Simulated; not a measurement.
## Ge_O in ZnO (P6_3mc), charge −2

How does the lattice of ZnO (P6_3mc) respond to Ge_O at charge −2, and which states lie at the filling edge? The model is a cell of 72 host atoms with 1 O taken out and 1 Ge put in.

Method: plane-wave PAW DFT, r2SCAN and PBEsol; relaxation and single points of a defect supercell at fixed charge in a uniform background.

This is a report of a sequence of runs, with most program output left out.

## (1) Set-up

The cell holds 72 atoms: 36 Zn, 35 O and 1 Ge. Cell: a = 9.705 Å, b = 9.705 Å, c = 10.424 Å, α = 90.0°, β = 90.0°, γ = 120.0°. It derives from ZnO (space group P6_3mc). Nearest the centre at fractional (0.556, 0.444, 0.440): Ge35 at 0.00 Å, Zn30 at 1.97 Å, Zn62 at 1.97 Å, Zn38 at 1.97 Å, Zn33 at 1.98 Å, O32 at 3.21 Å, O64 at 3.21 Å, O28 at 3.21 Å. The cell carries charge −2.

The host's dielectric constants go in as inputs: (5.30, 5.30, 5.34) for the electrons alone, (10.07, 10.07, 10.93) with the ions, from a response run on this crystal (DFPT, PBEsol) at that run's own cell.

The cell's shortest repeat is 9.7 Å.

## (2) Geometry, r2SCAN

Random displacements of about 0.05 Å break the site symmetry at the start, so that the relaxation can reach a distorted minimum if there is one. Forces are taken at one point at (¼, ¼, ¼). The cell holds 2 electrons more than the neutral one, with a uniform background that keeps it neutral on the whole.

Input file qm2.relax/input.yaml:

```yaml
crystal:
  lattice:
    - [9.70468648, 0.0, 0.0]
    - [-4.85234324, 8.40450503, 0.0]
    - [0.0, 0.0, 10.424417]
  atoms:
    - { symbol: Zn, position: [0.22222222, 0.11111111, 0.25020876] }
    - { symbol: Zn, position: [0.11111111, 0.22222222, 0.00020876] }
    - { symbol: O, position: [0.22222222, 0.11111111, 0.43994624] }
    - { symbol: O, position: [0.11111111, 0.22222222, 0.18994624] }
    - { symbol: Zn, position: [0.22222222, 0.11111111, 0.75020876] }
    - { symbol: Zn, position: [0.11111111, 0.22222222, 0.50020876] }
    - { symbol: O, position: [0.22222222, 0.11111111, 0.93994624] }
    - { symbol: O, position: [0.11111111, 0.22222222, 0.68994624] }
    - { symbol: Zn, position: [0.22222222, 0.44444444, 0.25020876] }
    - { symbol: Zn, position: [0.11111111, 0.55555556, 0.00020876] }
    - { symbol: O, position: [0.22222222, 0.44444444, 0.43994624] }
    - { symbol: O, position: [0.11111111, 0.55555556, 0.18994624] }
    - { symbol: Zn, position: [0.22222222, 0.44444444, 0.75020876] }
    - { symbol: Zn, position: [0.11111111, 0.55555556, 0.50020876] }
    - { symbol: O, position: [0.22222222, 0.44444444, 0.93994624] }
    - { symbol: O, position: [0.11111111, 0.55555556, 0.68994624] }
    - { symbol: Zn, position: [0.22222222, 0.77777778, 0.25020876] }
    - { symbol: Zn, position: [0.11111111, 0.88888889, 0.00020876] }
    - { symbol: O, position: [0.22222222, 0.77777778, 0.43994624] }
    - { symbol: O, position: [0.11111111, 0.88888889, 0.18994624] }
    - { symbol: Zn, position: [0.22222222, 0.77777778, 0.75020876] }
    - { symbol: Zn, position: [0.11111111, 0.88888889, 0.50020876] }
    - { symbol: O, position: [0.22222222, 0.77777778, 0.93994624] }
    - { symbol: O, position: [0.11111111, 0.88888889, 0.68994624] }
    - { symbol: Zn, position: [0.55555556, 0.11111111, 0.25020876] }
    - { symbol: Zn, position: [0.44444444, 0.22222222, 0.00020876] }
    - { symbol: O, position: [0.55555556, 0.11111111, 0.43994624] }
    - { symbol: O, position: [0.44444444, 0.22222222, 0.18994624] }
    - { symbol: Zn, position: [0.55555556, 0.11111111, 0.75020876] }
    - { symbol: Zn, position: [0.44444444, 0.22222222, 0.50020876] }
    - { symbol: O, position: [0.55555556, 0.11111111, 0.93994624] }
    - { symbol: O, position: [0.44444444, 0.22222222, 0.68994624] }
    - { symbol: Zn, position: [0.55555556, 0.44444444, 0.25020876] }
    - { symbol: Zn, position: [0.44444444, 0.55555556, 0.00020876] }
    - { symbol: Ge, position: [0.55555556, 0.44444444, 0.43994624] }
    - { symbol: O, position: [0.44444444, 0.55555556, 0.18994624] }
    - { symbol: Zn, position: [0.55555556, 0.44444444, 0.75020876] }
    - { symbol: Zn, position: [0.44444444, 0.55555556, 0.50020876] }
    - { symbol: O, position: [0.55555556, 0.44444444, 0.93994624] }
    - { symbol: O, position: [0.44444444, 0.55555556, 0.68994624] }
    - { symbol: Zn, position: [0.55555556, 0.77777778, 0.25020876] }
    - { symbol: Zn, position: [0.44444444, 0.88888889, 0.00020876] }
    - { symbol: O, position: [0.55555556, 0.77777778, 0.43994624] }
    - { symbol: O, position: [0.44444444, 0.88888889, 0.18994624] }
    - { symbol: Zn, position: [0.55555556, 0.77777778, 0.75020876] }
    - { symbol: Zn, position: [0.44444444, 0.88888889, 0.50020876] }
    - { symbol: O, position: [0.55555556, 0.77777778, 0.93994624] }
    - { symbol: O, position: [0.44444444, 0.88888889, 0.68994624] }
    - { symbol: Zn, position: [0.88888889, 0.11111111, 0.25020876] }
    - { symbol: Zn, position: [0.77777778, 0.22222222, 0.00020876] }
    - { symbol: O, position: [0.88888889, 0.11111111, 0.43994624] }
    - { symbol: O, position: [0.77777778, 0.22222222, 0.18994624] }
    - { symbol: Zn, position: [0.88888889, 0.11111111, 0.75020876] }
    - { symbol: Zn, position: [0.77777778, 0.22222222, 0.50020876] }
    - { symbol: O, position: [0.88888889, 0.11111111, 0.93994624] }
    - { symbol: O, position: [0.77777778, 0.22222222, 0.68994624] }
    - { symbol: Zn, position: [0.88888889, 0.44444444, 0.25020876] }
    - { symbol: Zn, position: [0.77777778, 0.55555556, 0.00020876] }
    - { symbol: O, position: [0.88888889, 0.44444444, 0.43994624] }
    - { symbol: O, position: [0.77777778, 0.55555556, 0.18994624] }
    - { symbol: Zn, position: [0.88888889, 0.44444444, 0.75020876] }
    - { symbol: Zn, position: [0.77777778, 0.55555556, 0.50020876] }
    - { symbol: O, position: [0.88888889, 0.44444444, 0.93994624] }
    - { symbol: O, position: [0.77777778, 0.55555556, 0.68994624] }
    - { symbol: Zn, position: [0.88888889, 0.77777778, 0.25020876] }
    - { symbol: Zn, position: [0.77777778, 0.88888889, 0.00020876] }
    - { symbol: O, position: [0.88888889, 0.77777778, 0.43994624] }
    - { symbol: O, position: [0.77777778, 0.88888889, 0.18994624] }
    - { symbol: Zn, position: [0.88888889, 0.77777778, 0.75020876] }
    - { symbol: Zn, position: [0.77777778, 0.88888889, 0.50020876] }
    - { symbol: O, position: [0.88888889, 0.77777778, 0.93994624] }
    - { symbol: O, position: [0.77777778, 0.88888889, 0.68994624] }
  host:
    repeats: [3, 3, 2]
    atoms:
      - { symbol: Zn, position: [0.66666667, 0.33333333, 0.50041752] }
      - { symbol: Zn, position: [0.33333333, 0.66666667, 0.00041752] }
      - { symbol: O, position: [0.66666667, 0.33333333, 0.87989248] }
      - { symbol: O, position: [0.33333333, 0.66666667, 0.37989248] }
total_charge: -2
basis:
  ecutwfc: 500
  xc_grid: 2
hamiltonian:
  xc: r2scan
  pseudopotentials: { kind: paw, paw: { folder: soft_1 } }
kpoints:
  mp_grid: { grid: [1, 1, 1], shift: [0.25, 0.25, 0.25] }
scf:
  occupations: { method: fixed }
  max_iter: 100
output:
  forces: true
  charged_corrections:
    epsilon: [5.3, 5.3, 5.34]
    static_epsilon: [10.07, 10.07, 10.93]
    defect_position: [0.555556, 0.444444, 0.439946]
relax:
  f_tol: 0.02
  max_steps: 80
  random_displacement: { amplitude: 0.05, seed: 5744 }
checkpoint:
  write: "../qm2.relax.run"
  compress: false
  write_wavefunctions: true
  write_every: 100000
```

Command:

```
$ dft run input.yaml --threads 4 --pin off --max-ram 15073MiB --backend cpu --events-out ev --progress --plain --runs-dir out
```

The job ended after 3.8 min (4 threads of Arm Neoverse V2, shared host; peak memory 2.9 GiB).

The steps of the relaxation:

```
step  energy less that of the first step (eV)  largest force component (eV/Å)
   1                                   0.0000                          8.2600
   2                                  -3.8068                          1.7573
   3                                  -4.8046                          0.5635
   4                                  -5.0620                          0.3184
   5                                  -5.0876                          0.1019
   6                                  -5.0923                          0.0279
   7                                  -5.0926                          0.0164
```

The atoms that moved most (Å, from the sites as typed, ahead of the random displacement):

```
atom      dx      dy      dz  length
Zn33   0.016   0.008  -0.384   0.384
Zn37  -0.009  -0.001  -0.282   0.282
Zn38  -0.214   0.119   0.130   0.278
 O60   0.091   0.049  -0.241   0.262
 O36  -0.078   0.047  -0.236   0.253
Zn30   0.019  -0.203   0.145   0.250
 O28   0.010  -0.086  -0.232   0.247
Zn62   0.183   0.080   0.123   0.235
```

The largest force component ends at 0.0164 eV/Å, within the tolerance of 0.02 eV/Å. The energy fell by 5.09 eV, counted from the randomly displaced start.

Neighbours of Ge35 at the end:

```
atom  distance (Å)
Zn38         2.246
Zn30         2.254
Zn62         2.258
Zn33         2.267
Zn37         3.048
  O3         3.310
 O11         3.324
 O67         3.325
 O43         3.329
 O36         3.353
 O27         3.361
 O59         3.370
 O28         3.373
```

## (3) Levels and charges at this geometry

Defect states can disperse in a cell of this size, so the energy is taken again at a 2×2×2 shifted mesh, on the relaxed structure. This run also reports how far each state near the gap is spread.

The sampling is now a 2×2×2 shifted mesh.

Input file qm2.point/input.yaml:

```yaml
crystal:
  checkpoint: "../qm2.relax.run"
  host: checkpoint
total_charge: -2
basis:
  ecutwfc: 500
  xc_grid: 2
hamiltonian:
  xc: r2scan
  pseudopotentials: { kind: paw, paw: { folder: soft_1 } }
kpoints:
  mp_grid: { grid: [2, 2, 2], shift: [0.5, 0.5, 0.5] }
scf:
  occupations: { method: fermi_dirac, width: 0.01 }
  max_iter: 100
output:
  forces: true
  eigenvalues: true
  charged_corrections:
    epsilon: [5.3, 5.3, 5.34]
    static_epsilon: [10.07, 10.07, 10.93]
    defect_position: [0.555556, 0.444444, 0.439946]
  eigenstates: { localisation: true }
  populations: true
checkpoint:
  read: "../qm2.relax.run"
  write: "../qm2.point.run"
  compress: false
  write_wavefunctions: false
  write_every: 100000
```

Run time: 2.9 min. Hardware: 4 threads; peak memory 7.6 GiB.

Under r2SCAN at a 2×2×2 shifted mesh the largest force component on this structure is 0.12 eV/Å, so it isn't at rest in these settings.

States next to the filling edge at the first k-point, on the run's own zero (eigenstates.tsv). The participation number counts the atoms that a state is spread over, of 72; bands count from 0.

```
spin  band  energy (eV)  occupation  participation  largest share on  share
both   323        6.688        2.00           49.9               O44   0.05
both   324        6.787        2.00           56.4               O67   0.03
both   325        6.844        2.00           56.8               O51   0.03
both   326        8.552        2.00            8.3              Ge35   0.28
both   327        8.688        2.00            8.3              Ge35   0.29
both   328        8.835        2.00            7.5              Ge35   0.30
both   329        9.976        0.00           62.6              Ge35   0.05
both   330       10.736        0.00           58.1              Zn50   0.03
both   331       10.864        0.00           56.0               O39   0.03
both   332       11.073        0.00           67.1              Ge35   0.03
both   333       11.585        0.00           58.3               O52   0.03
```

Under r2SCAN at the first k-point of a 2×2×2 shifted mesh, the highest filled state is spread over 7 of 72 atoms, and the lowest empty one, 1.14 eV above it, is spread over 63 of 72 atoms.

Valence electrons by atom (Löwdin), nearest atoms first, with the excess over far atoms of the same element, which can also hold differences between inequivalent host sites (the log counts sites from 0):

```
atom  distance from the centre (Å)  electrons  excess
Ge35                          0.10     16.031       -
Zn62                          2.20     10.625   0.099
Zn30                          2.21     10.626   0.100
Zn38                          2.25     10.624   0.098
Zn33                          2.36     10.605   0.079
Zn37                          2.95     10.543   0.017
 O67                          3.31      7.328  -0.003
  O3                          3.32      7.328  -0.003
```

## (4) Single point, PBEsol

PBEsol on the same structure is run to see how far the result rests on the functional, though not on the errors that semilocal functionals share; the sampling changes too, to one point at (¼, ¼, ¼), so differences hold both changes.

The sampling is now one point at (¼, ¼, ¼).

Input file qm2.pbesol/input.yaml:

```yaml
crystal:
  checkpoint: "../qm2.relax.run"
  host: checkpoint
total_charge: -2
basis:
  ecutwfc: 420
  xc_grid: 2
hamiltonian:
  xc: pbesol
  pseudopotentials: { kind: paw, paw: { folder: soft_1 }, xc_functional: pbe }
kpoints:
  mp_grid: { grid: [1, 1, 1], shift: [0.25, 0.25, 0.25] }
scf:
  occupations: { method: fermi_dirac, width: 0.01 }
  max_iter: 100
output:
  forces: true
  eigenvalues: true
  charged_corrections:
    epsilon: [5.3, 5.3, 5.34]
    static_epsilon: [10.07, 10.07, 10.93]
    defect_position: [0.555556, 0.444444, 0.439946]
checkpoint:
  write: "../qm2.pbesol.run"
  compress: false
  write_wavefunctions: false
  write_every: 100000
```

Elapsed: 37 s, on 4 threads; peak memory 2 GiB; 2.4 min of CPU time.

Under PBEsol at one point at (¼, ¼, ¼) the largest force component on this structure is 0.15 eV/Å, so it isn't at rest in these settings. Filled and empty levels lie 0.86 eV apart, against 1.08 eV under r2SCAN at the same k-points.

From the caveats of place-levels on the r2SCAN run of this state at a 2×2×2 shifted mesh, each cut to its opening words:

- charge −2: it parts from the run at its places by a charge that spreads by about 1.6 Å along one vector (1.5 Å or more is wide), by its potential at epsilon [5.3, 5.3, [...]
- charge −2: a band-filling correction moves a carrier to the host's band edge, which changes its energy by -1.610 eV
- charge −2: its displacements don't fall off away from the defect: farther atoms stand 0.056 Å off the host's places

## (5) What came out

```yaml
charge: −2
total_moment: none, the run has no spin polarisation
energy_gained_in_the_first_finished_relaxation_of_this_state_as_set_up: 5.09 eV, from the randomly displaced start
largest_displacement_from_the_ideal_sites_r2scan: 0.38 Å
neighbours_of_ge35_r2scan: Zn 2.25, Zn 2.25, Zn 2.26, Zn 2.27, Zn 3.05, O 3.31, O 3.32, O 3.32, O 3.33, O 3.35, O 3.36 Å
move_of_ge35_off_its_site: 0.10 Å
highest_filled_state_at_the_first_k_point: spread over 7 of 72 atoms
lowest_empty_state_at_the_first_k_point: 1.14 eV above it, spread over 63 of 72 atoms
```

At charge −2 the cell relaxes by 5.09 eV from its start (a figure that depends in part on that start) in its first finished relaxation; after the last one (r2SCAN) atoms stand up to 0.38 Å from the ideal sites; at the first k-point the highest filled state is spread over 7 of 72 atoms and the lowest empty one lies 1.14 eV above it. place-levels (r2SCAN) holds charge −2 at 0 μB, and puts (−1/−2) at 1.34 eV (with band filling) (no change of the lowest state) above the valence top, with a gap of 1.23 eV. The energy fell by 5.093 eV from the randomly displaced start; against the sites as typed, Zn33 ends farthest off, by 0.38 Å. Under r2SCAN at a 2×2×2 shifted mesh the largest force component on this structure is 0.12 eV/Å, so it isn't at rest in these settings. Against a neutral run at the same places, place-levels reads the difference in charge as wide (1.57 Å where it is widest against the cell, wide from 1.46 Å); the carrier so read can be that of either run. Under r2SCAN at a 2×2×2 shifted mesh, the place-levels run that reads this state adds a band-filling term of -1.61 eV, which it does where it finds carriers beyond a band edge of the host. What this leaves open: r2SCAN makes the gap too small and tends to spread out bound carriers; force components of up to 0.12 eV/Å remain in a run at the final settings.

[Logs are printed without paths, hosts, clocks, repeated set-up lines and the standing remarks that a program may print on its own settings, such as how far it seeks lower states.]

[Hosts, paths, dates, database ids (printed as entryN), source tags and the programs' standing remarks are cut or masked in the printed files.]

[A defect's name tells the site on which it was built; relaxed atoms can leave that site.]

[For some hosts the program warned that the k-mesh of the response run may be too coarse for force constants and the static dielectric constant; such warnings are not shown here.]
